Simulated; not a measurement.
**Angle-resolved view of trilayer T-MgI2**

How far below the vacuum do the levels of trilayer T-MgI2 lie, and where along the normal do they sit? Spin–orbit coupling is left out of the bands unless a step names it.

Main program and level: unnamed code; DFT, LDA, plane-wave PAW, default files, scalar-relativistic, in the first sound run; inputs show where later runs differ.

The database entry behind the starting cell has ideal inner coordinates that were not refined, so it need not match the best structure at ambient conditions.

## Step 1: The starting structure

Symmetry: P-3m1, No. 164, trigonal system. Conventional cell: a = 4.140 Å, b = 4.140 Å, c = 6.880 Å, α = 90.00°, β = 90.00°, γ = 120.00°. Nearest to I lie 3 Mg at 2.94 Å. Nearest to Mg lie 6 I at 2.94 Å. Farther neighbours and most contacts between anions are not listed.

As a file:

```cif
data_structure
_symmetry_space_group_name_H-M 'P 1'
_symmetry_Int_Tables_number 1
_cell_length_a 4.1400
_cell_length_b 4.1400
_cell_length_c 6.8800
_cell_angle_alpha 90.000
_cell_angle_beta 90.000
_cell_angle_gamma 120.000
_cell_volume 102.12
loop_
_atom_site_label
_atom_site_type_symbol
_atom_site_fract_x
_atom_site_fract_y
_atom_site_fract_z
_atom_site_occupancy
I1 I 0.66667 0.33333 0.75000 1
I2 I 0.33333 0.66667 0.25000 1
Mg3 Mg 0.00000 0.00000 0.00000 1
```

## Step 2: The crystal that the slab is cut from

The crystal itself, as given and without relaxation, is the reference for what the surface changes.

Contents of input.yaml:

```yaml
crystal:
  lattice:
    - [4.14, 0.0, 0.0]
    - [-2.07, 3.5853451717, 0.0]
    - [0.0, 0.0, 6.88]
  atoms:
    - { symbol: I, position: [0.6666666667, 0.3333333333, 0.75] }
    - { symbol: I, position: [0.3333333333, 0.6666666667, 0.25] }
    - { symbol: Mg, position: [0.0, 0.0, 0.0] }
kpoints:
  mp_grid: { grid: [12, 12, 4] }
scf:
  occupations: { method: fermi_dirac, width: 0.02 }
  n_extra_bands: 12
hamiltonian:
  xc: lda
  pseudopotentials: { kind: paw }
output:
  forces: true
  stress: true
  dos:
    projected: true
    de: 0.05
    e_range: [-30, 12]
    nscf_kmesh: { grid: [12, 12, 6] }
```

Command:

```sh
dft run input.yaml --threads 4 --pin off --max-ram 14336MiB --backend cpu --events-out ev --progress --plain --runs-dir out
```

Numbers of over 12 decimals in the logs are rounded to 6 here.

The log of the run:

```text
scf.n_extra_bands = 12 over 22 filled bands (N_el = 44.0): the run solves 34 bands
Engine: dft, aarch64-unknown-linux-gnu
Pseudopotentials: kind: paw
Pseudopotential: I, paw, valence charge 17, recommended cutoff 420 eV (normal), I.paw
Pseudopotential: Mg, paw, valence charge 10, recommended cutoff 420 eV (normal), Mg.paw
Functional definition: SPW92
  exchange = slater_x
  correlation = pw_c
Crystal: 3 atoms, lattice volume = 102.122 Å³
Basis set: ecut = 420 eV, 1979 PW (Γ)
Bands: 34, of which v1, the nominal top of the filled ones, is band 22 counted from 1 (21 counted from 0)
Symmetry: 12 space group operations
Space group: P-3m1 (ITA 164), of the structure as read, at distance tolerance 4.7e-5 Å
k-points: 69 of 576
Non-local potential: I, projectors of the file, l = 0: 2, l = 1: 2, l = 2: 2, l = 3: 2
Non-local potential: Mg, projectors of the file, l = 0: 3, l = 1: 2, l = 2: 1
PAW form: soft (Blöchl's): semilocal exchange-correlation on the pseudo side does not see the compensation charge
PAW frozen core: I, regenerated for the run's functional, and the local potential with it (the file was generated under x = pbe(κ = 0.804, μ = 0.219515), c = pbe(β = 0.066725))
PAW frozen core: Mg, regenerated for the run's functional, and the local potential with it (the file was generated under x = pbe(κ = 0.804, μ = 0.219515), c = pbe(β = 0.066725))
PAW one-centre angular grid: I, 590 points (default); XC on 64 Gauss nodes
PAW one-centre angular grid: Mg, 110 points (default); XC on 64 Gauss nodes
Initial density: superposition of atomic densities (neutral atoms: chi_scale 0, normalization atom), corrected by the library's trained network
Initial wavefunctions: pseudopotential atomic-orbital guess
Functional: x = slater, c = lda
SCF iter   1: F=—  HF=-16616.497131 eV  |F-HF|=—  |Δ(HF+E_count)|=         —  Δρ=4.65e-3  dr2=7.23e-3  ethr=1.77e-3  ⟨swp⟩=7.6  Hψ=12769  notcnv=0  defer=93
preconditioner: auto → Resta (q_TF=auto, 2.371 Å⁻¹)  ε∞=2.4  [insulator: Δε(μ)=3.325 eV  Ē_g=12.646 eV  σ=0.020 eV  W_gap=1.00  n_scr=22 (ndim 8)  ℏωp=14.7 eV  f_vac=0.077  D(μ)=0.00/eV (n_scr^D=0)  ε∞_Penn≈2.4]
SCF iter   2: F=—  HF=-16616.492611 eV  |F-HF|=—  |Δ(HF+E_count)|=   4.52e-3  Δρ=2.21e-3  dr2=2.27e-3  ethr=1.64e-5  ⟨swp⟩=2.3  Hψ=4895  notcnv=0  defer=365
SCF iter   3: F=—  HF=-16616.492258 eV  |F-HF|=—  |Δ(HF+E_count)|=   3.54e-4  Δρ=5.16e-4  dr2=3.51e-4  ethr=5.15e-6  ⟨swp⟩=2.4  Hψ=3942  notcnv=0  defer=365
SCF iter   4: F=—  HF=-16616.492176 eV  |F-HF|=—  |Δ(HF+E_count)|=   8.15e-5  Δρ=1.84e-4  dr2=2.68e-5  ethr=7.99e-7  ⟨swp⟩=3.0  Hψ=3423  notcnv=0  defer=365
SCF iter   5: F=—  HF=-16616.492176 eV  |F-HF|=—  |Δ(HF+E_count)|=   5.02e-7  Δρ=3.35e-5  dr2=1.64e-6  ethr=6.08e-8  ⟨swp⟩=3.0  Hψ=3880  notcnv=0  defer=365
SCF iter   6: F=—  HF=-16616.492175 eV  |F-HF|=—  |Δ(HF+E_count)|=   3.93e-7  Δρ=1.12e-5  dr2=1.53e-7  ethr=3.72e-9  ⟨swp⟩=2.0  Hψ=3423  notcnv=0  defer=365
SCF iter   7: F=-16616.492175 eV  HF=-16616.492175 eV  |F-HF|=7.91e-9  |Δ(HF+E_count)|=   5.02e-8  Δρ=1.95e-6  dr2=1.18e-8  ethr=2.27e-10  ⟨swp⟩=11.4  Hψ=11511  notcnv=0
SCF 1 converged in 7 iterations: F = -16616.492175 eV  dr2 = 1.18e-8
  greatest PAW one-centre occupation: 1.000 electrons in one spin orbital (limit 2), on the Mg atom at site 2 (counted from 0), in its partial waves of l = 0
NSCF: frozen V_eff on 100 k-points
SCF converged after 7 iterations
Free energy (F): -16616.492175 eV
Harris-Foulkes:  -16616.492175 eV  (|F-HF|=7.91e-9)
Internal energy: -16616.492175 eV  (E = F + TS)
E sigma→0 (E₀):  -16616.492175 eV
Fermi energy:    6.370941 eV
--- Per-component energies (eV) ---
  E_band       = -1130.821740
  E_kinetic    = 455.714532
  E_local      = -5745.418398  (includes V_loc(G=0)·N_el)
  E_nonlocal   = -75.013503
  E_hartree    = 2699.406731
  E_xc         = -283.493267
  E_vxc        = -294.889822  (∫ρ·V_xc dr)
  E_paw        = -9592.148533  (= ΣΔE_a)
  E_vpaw       = -870.026376  (= ΣTr[D̂ρ^β])
  E_aug_tail   = 0.000132  (compensation charges beyond the density's cutoff)
  E_ewald      = -4077.252780
  E_core_change = 1.712909  (= ΣΔE_core)
  E_smearing   = -0.000000  (= −TS)
  E_closure    = 0.000000  (closes the sum)
  Σ components = -16616.492175   (vs F -16616.492175, Δ=0.00e0)
--- Forces (eV/Å), atoms counted from 1 ---
  atom   1  I      0.00000000    -0.00000000     0.37491917
  atom   2  I      0.00000000     0.00000000    -0.37491917
  atom   3  Mg    -0.00000000    -0.00000000     0.00000000
  max |Σ_I F_I| component: 3.47e-18 eV/Å
--- Stress (GPa, compression-positive) ---
       -1.824468       0.000000       0.000000
       -0.000000      -1.824468       0.000000
        0.000000       0.000000      -2.384570
  P = ⅓ Tr σ = -2.0112 GPa (-20.112 kbar)
--- Band table (eV; the first three rows and the last of 69) ---
  k-point 0: bands = [... 18 lower, 4.3418, 4.6856, 4.7075, 4.7075, 8.0742, 9.4021, 11.4323, 11.4323, ... 8 higher]
  k-point 1: bands = [... 18 lower, 4.3883, 4.3883, 4.6591, 4.6591, 8.6724, 9.4465, 11.3235, 11.3235, ... 8 higher]
  k-point 2: bands = [... 18 lower, 4.4662, 4.4662, 4.5793, 4.5793, 9.2155, 9.4522, 11.2333, 11.2333, ... 8 higher]
  k-point 68: bands = [... 18 lower, 1.9478, 2.4384, 4.1526, 4.1526, 9.2708, 10.1673, 10.1673, 11.7224, ... 8 higher]
```

It took 7.5 s on 4 threads of Arm Neoverse V1, shared host; peak memory 0.46 GiB; 26 s of CPU time.

This step gave:

```yaml
free_energy: -16616.4922 eV
fermi_energy: 6.371 eV
symmetry_operations: 12
pressure: -2.011 GPa
gap_on_the_k_mesh: 3.327 eV
zero_of_energy: valence-band maximum
share_of_occupied_states_in_no_projected_shell: 0.0146 of the occupied states in the window
```

Recipe: projected DOS times atomic cross section and asymmetry factor (linear light, 0° from the polarisation), occupied states only, Fermi edge at 300 K, a Lorentzian width of 0.2 eV growing by 0.03 eV per eV of binding energy, and a resolution of 0.1 eV. Curves are cut 10 eV under the photon energy, above any shell that the free atom's threshold puts out of reach, or at the lower edge of the window: 10.3 eV at 21.2 eV, 13.6 eV at 60 eV, 13.6 eV at 600 eV, 13.6 eV at 1486.7 eV and 13.6 eV at 5950 eV. Matrix elements of the solid and inelastic losses aren't modelled, nor non-dipole terms, which matter above 3 keV.

Share of each shell in the spectrum's area (%), by photon energy:

```
shell  21.2 eV  60 eV  600 eV  1486.7 eV  5950 eV
 I 5s      0.0   39.4    34.0       32.5     43.3
 I 5p     99.7   53.3    64.2       66.5     56.2
Mg 3s      0.3    6.3     1.7        1.0      0.5
```

Cross sections used, in Mb an electron:

```
shell  21.2 eV  60 eV  600 eV  1486.7 eV  5950 eV
 I 5s        -  0.063  0.0044     9.6e-4   7.1e-5
 I 5p      1.9  0.062  0.0033     7.5e-4   3.8e-5
Mg 3s     0.12  0.058  0.0013     1.8e-4   4.8e-6
```

## Step 3: Relaxation

System of this step: MgI2. The cell holds 9 atoms: 6 I and 3 Mg. Cell: a = 4.140 Å, b = 4.140 Å, c = 32.200 Å, α = 90.0°, β = 90.0°, γ = 120.0°. It derives from MgI2. How the cell was made: sheets cut from a layered crystal; 3 sheets. Regions: L1, 1 atom (1 I); L2, 1 atom (1 Mg); L3, 1 atom (1 I); mid, 1 atom (1 Mg); rest, 5 atoms (4 I and 1 Mg). Vacuum lies along c.

The cut or typed positions aren't at rest, and spectra shift with geometry, so the relaxation comes first. A dispersion term is on, which sets the spacing of the sheets. Its parameters are those fitted for PBE, a rough choice beside LDA, which binds strongly by itself.

Contents of input.yaml:

```yaml
crystal:
  lattice:
    - [4.14, 0.0, 0.0]
    - [-2.07, 3.585345172, 0.0]
    - [0.0, 0.0, 32.2]
  atoms:
    - { symbol: I, position: [0.333333333, 0.666666667, 0.767080745] }
    - { symbol: Mg, position: [0.0, 0.0, 0.713664596] }
    - { symbol: I, position: [0.666666667, 0.333333333, 0.660248447] }
    - { symbol: I, position: [0.333333333, 0.666666667, 0.553416149] }
    - { symbol: Mg, position: [0.0, 0.0, 0.5] }
    - { symbol: I, position: [0.666666667, 0.333333333, 0.446583851] }
    - { symbol: I, position: [0.333333333, 0.666666667, 0.339751553] }
    - { symbol: Mg, position: [0.0, 0.0, 0.286335404] }
    - { symbol: I, position: [0.666666667, 0.333333333, 0.232919255] }
kpoints:
  mp_grid: { grid: [6, 6, 1] }
scf:
  occupations: { method: fermi_dirac, width: 0.02 }
  n_extra_bands: 9
hamiltonian:
  xc: lda
  pseudopotentials: { kind: paw }
  dispersion: d3bj
output:
  forces: true
  write_potential: true
  volumetric_format: []
relax:
  f_tol: 0.03
  max_steps: 45
```

The log of the run:

```text
Warning: the engine holds no damping parameters fitted to this dispersion correction and functional, so the run takes those fitted to pbe (hamiltonian.dispersion, under Limitations)
[...]
Crystal: 9 atoms, lattice volume = 477.955 Å³
Basis set: ecut = 420 eV, 9179 PW (Γ)
Bands: 75, of which v1, the nominal top of the filled ones, is band 66 counted from 1 (65 counted from 0)
Symmetry: 12 space group operations
[...]
k-points: 7 of 36
[...]
SCF iter   1: F=—  HF=-49851.930755 eV  |F-HF|=—  |Δ(HF+E_count)|=         —  Δρ=3.81e-3  dr2=3.11e-2  ethr=1.77e-3  ⟨swp⟩=14.0  Hψ=2729  notcnv=0
[...]
SCF iter   6: F=-49851.917722 eV  HF=-49851.917722 eV  |F-HF|=2.82e-7  |Δ(HF+E_count)|=   7.92e-8  Δρ=1.42e-5  dr2=1.81e-6  ethr=1.44e-8  ⟨swp⟩=9.7  Hψ=3952  notcnv=0
SCF 1 converged in 6 iterations: F = -49851.917722 eV  dr2 = 1.81e-6
[...]
relax step   1: F+E_penalty+E_count = -49851.91772213 eV  Δ(F+E_penalty+E_count) = +0.000e0 eV  max|allowed force component| = 5.155e-1 eV/Å  Δτ_max = 0.0000 Å  (6 SCF iters, dr2 threshold 2.25e-5 eV, accepted)
[...]
iter 1 solved again at ethr=5.52e-5 eV; its pass at ethr=3.10e-3 eV (dr2=7.29e-2 eV) is discarded
[...]
SCF iter   5: F=-49852.046423 eV  HF=-49852.046425 eV  |F-HF|=2.05e-6  |Δ(HF+E_count)|=   2.64e-5  Δρ=4.67e-5  dr2=1.64e-5  ethr=1.26e-8  ⟨swp⟩=10.6  Hψ=4263  notcnv=0
SCF 2 converged in 5 iterations: F = -49852.046423 eV  dr2 = 1.64e-5
[...]
relax step   2: F+E_penalty+E_count = -49852.04642265 eV  Δ(F+E_penalty+E_count) = -1.287e-1 eV  max|allowed force component| = 2.085e-1 eV/Å  Δτ_max = 0.1942 Å  (5 SCF iters, dr2 threshold 1.66e-5 eV, accepted)
SCF iter   1: F=—  HF=-49852.118867 eV  |F-HF|=—  |Δ(HF+E_count)|=         —  Δρ=3.84e-3  dr2=5.01e-2  ethr=1.06e-3  ⟨swp⟩=7.3  Hψ=1586  notcnv=0  defer=12
[...]
SCF iter   6: F=-49852.114579 eV  HF=-49852.114579 eV  |F-HF|=1.12e-9  |Δ(HF+E_count)|=   1.53e-6  Δρ=1.51e-5  dr2=5.27e-7  ethr=2.06e-9  ⟨swp⟩=9.1  Hψ=4013  notcnv=0
SCF 3 converged in 6 iterations: F = -49852.114579 eV  dr2 = 5.27e-7
relax step   3: F+E_penalty+E_count = -49852.11457897 eV  Δ(F+E_penalty+E_count) = -6.816e-2 eV  max|allowed force component| = 5.921e-2 eV/Å  Δτ_max = 0.1940 Å  (6 SCF iters, dr2 threshold 2.72e-6 eV, accepted)
[...]
relax step   4: F+E_penalty+E_count = -49852.16106982 eV  Δ(F+E_penalty+E_count) = -4.649e-2 eV  max|allowed force component| = 4.744e-2 eV/Å  Δτ_max = 0.1950 Å  (7 SCF iters, accepted)
[...]
relax step   5: F+E_penalty+E_count = -49852.17603605 eV  Δ(F+E_penalty+E_count) = -1.497e-2 eV  max|allowed force component| = 3.853e-2 eV/Å  Δτ_max = 0.1941 Å  (7 SCF iters, accepted)
[...]
relax step   6: F+E_penalty+E_count = -49852.17671043 eV  Δ(F+E_penalty+E_count) = -6.744e-4 eV  max|allowed force component| = 9.160e-3 eV/Å  Δτ_max = 0.0293 Å  (4 SCF iters, dr2 threshold 9.53e-7 eV, accepted)
[...]
SCF iter   3: F=-49852.176711 eV  HF=-49852.176711 eV  |F-HF|=3.47e-8  |Δ(HF+E_count)|=   6.70e-8  Δρ=2.24e-6  dr2=5.47e-8  ethr=7.58e-11  ⟨swp⟩=9.1  Hψ=3183  notcnv=0
SCF 7 converged in 3 iterations: F = -49852.176711 eV  dr2 = 5.47e-8
relax step   7: F+E_penalty+E_count = -49852.17671062 eV  Δ(F+E_penalty+E_count) = -1.852e-7 eV  max|allowed force component| = 9.179e-3 eV/Å  Δτ_max = 0.0000 Å  (3 SCF iters, accepted)
NSCF: frozen V_eff on 7 k-points
the band table was solved once a step of the walk had ended and its energy, with any forces and stress, was formed, with the checks that follow a solve (2879 applications of the Hamiltonian). They found nothing against the state; the energy, forces and stress were not computed again (output.eigenvalues in the input reference)
WARN: The output density's exchange-correlation potential varies sharply where the density is thin. Do not read a vacuum level from v_tot or v_xc, or from such a field of the output density. On a cell that repeats whose density bears no net charge and no dipole along the vacuum's axis use v_es (v_loc + v_h of the components); under efield.dipole_correction with no amplitude use v_es + v_field, which holds any externa [...]
SCF converged after 3 iterations
Free energy (F): -49852.176711 eV
[...]
Internal energy: -49852.176711 eV  (E = F + TS)
E sigma→0 (E₀):  -49852.176711 eV
Fermi energy:    2.490803 eV
[...]
--- Forces (eV/Å), atoms counted from 1 ---
  atom   1  I      0.00000000    -0.00000000     0.00301212
  atom   2  Mg     0.00000000     0.00000000    -0.00526605
  atom   3  I      0.00000000     0.00000000    -0.00196130
  atom   4  I      0.00000000    -0.00000000     0.00917918
  atom   5  Mg     0.00000000     0.00000000     0.00000000
  atom   6  I     -0.00000000     0.00000000    -0.00917918
  atom   7  I      0.00000000    -0.00000000     0.00196130
  atom   8  Mg     0.00000000    -0.00000000     0.00526605
  atom   9  I     -0.00000000     0.00000000    -0.00301212
  max |Σ_I F_I| component: 4.48e-18 eV/Å
--- Band table (eV; the first three rows and the last of 7) ---
  k-point 0: bands = [... 62 lower, 0.5282, 0.5783, 0.5783, 0.8566, 4.3987, 4.7528, 5.1775, 5.1906, ... 5 higher]
  k-point 1: bands = [... 62 lower, 0.4299, 0.4566, 0.5517, 0.8136, 5.1433, 5.2764, 5.3917, 5.9203, ... 5 higher]
  k-point 2: bands = [... 62 lower, 0.2212, 0.2416, 0.3212, 0.3630, 4.3783, 4.5927, 4.7465, 5.6692, ... 5 higher]
  k-point 6: bands = [... 62 lower, -0.1361, -0.1361, 0.2772, 0.2772, 4.5422, 5.0453, 5.6148, 6.7012, ... 5 higher]
--- Relaxed structure (7 steps of the walk, 7 accepted, 0 SCFs on fresh bases) ---
  F+E_penalty+E_count = -49852.17671062 eV   max|allowed force component| = 9.179e-3 eV/Å
  atoms:
    - { symbol: I, position: [0.333333, 0.666667, 0.745214] }
    - { symbol: Mg, position: [-3.074800419673516e-18, -6.1496008393470325e-18, 0.695162] }
    - { symbol: I, position: [0.666667, 0.333333, 0.645182] }
    - { symbol: I, position: [0.333333, 0.666667, 0.549843] }
    - { symbol: Mg, position: [0, 0, 0.5] }
    - { symbol: I, position: [0.666667, 0.333333, 0.450157] }
    - { symbol: I, position: [0.333333, 0.666667, 0.354818] }
    - { symbol: Mg, position: [3.0748004196735162e-18, 6.1496008393470325e-18, 0.304838] }
    - { symbol: I, position: [0.666667, 0.333333, 0.254786] }
```

It took 27 s on 4 threads; peak memory 1 GiB; 94 s of CPU time.

Step by step:

```
step  energy less that of the first step (eV)  largest force component (eV/Å)
   1                                   0.0000                          0.5155
   2                                  -0.1287                          0.2085
   3                                  -0.1969                          0.0592
   4                                  -0.2433                          0.0474
   5                                  -0.2583                          0.0385
   6                                  -0.2590                          0.0092
   7                                  -0.2590                          0.0092
```

The run keeps the 12 symmetry operations that it works with, so distortions that break them were not tested.

The atoms that moved most (Å):

```
atom     dx     dy      dz  length
  I1  0.000  0.000  -0.704   0.704
  I9  0.000  0.000   0.704   0.704
 Mg2  0.000  0.000  -0.596   0.596
 Mg8  0.000  0.000   0.596   0.596
  I7  0.000  0.000   0.485   0.485
  I3  0.000  0.000  -0.485   0.485
  I6  0.000  0.000   0.115   0.115
  I4  0.000  0.000  -0.115   0.115
```

Final coordinates:

```cif
data_structure
_symmetry_space_group_name_H-M 'P 1'
_symmetry_Int_Tables_number 1
_cell_length_a 4.1400
_cell_length_b 4.1400
_cell_length_c 32.2000
_cell_angle_alpha 90.000
_cell_angle_beta 90.000
_cell_angle_gamma 120.000
_cell_volume 477.96
loop_
_atom_site_label
_atom_site_type_symbol
_atom_site_fract_x
_atom_site_fract_y
_atom_site_fract_z
_atom_site_occupancy
I1 I 0.33333 0.66667 0.74521 1
Mg2 Mg 0.00000 0.00000 0.69516 1
I3 I 0.66667 0.33333 0.64518 1
I4 I 0.33333 0.66667 0.54984 1
Mg5 Mg 0.00000 0.00000 0.50000 1
I6 I 0.66667 0.33333 0.45016 1
I7 I 0.33333 0.66667 0.35482 1
Mg8 Mg 0.00000 0.00000 0.30484 1
I9 I 0.66667 0.33333 0.25479 1
```

This step gave:

```
free energy                                                         : -49852.1767 eV
Fermi energy                                                        : 2.491 eV
gap on the k-mesh                                                   : 3.283 eV
ionisation potential, upper face                                    : 6.330 eV
upper vacuum level less the lowest empty level (Kohn–Sham affinity) : 3.047 eV
ionisation potential, lower face                                    : 6.330 eV
```

Moves this large partly reflect the lattice, which isn't this functional's own: the parent crystal stands at -2.0 GPa.

[end of part 1 of 5]

[Logs are printed without paths, hosts, clocks, repeated set-up lines and the standing remarks that a program may print on its own settings, such as how far it seeks lower states.]

[Hosts, paths, dates, database ids (printed as entryN), source tags and the programs' standing remarks are cut or masked in the printed files.]

[Maps of the electrostatic potential energy from the program leave out the sawtooth potential of an applied field or a dipole correction, so their vacuum need not be flat; work functions include it.]
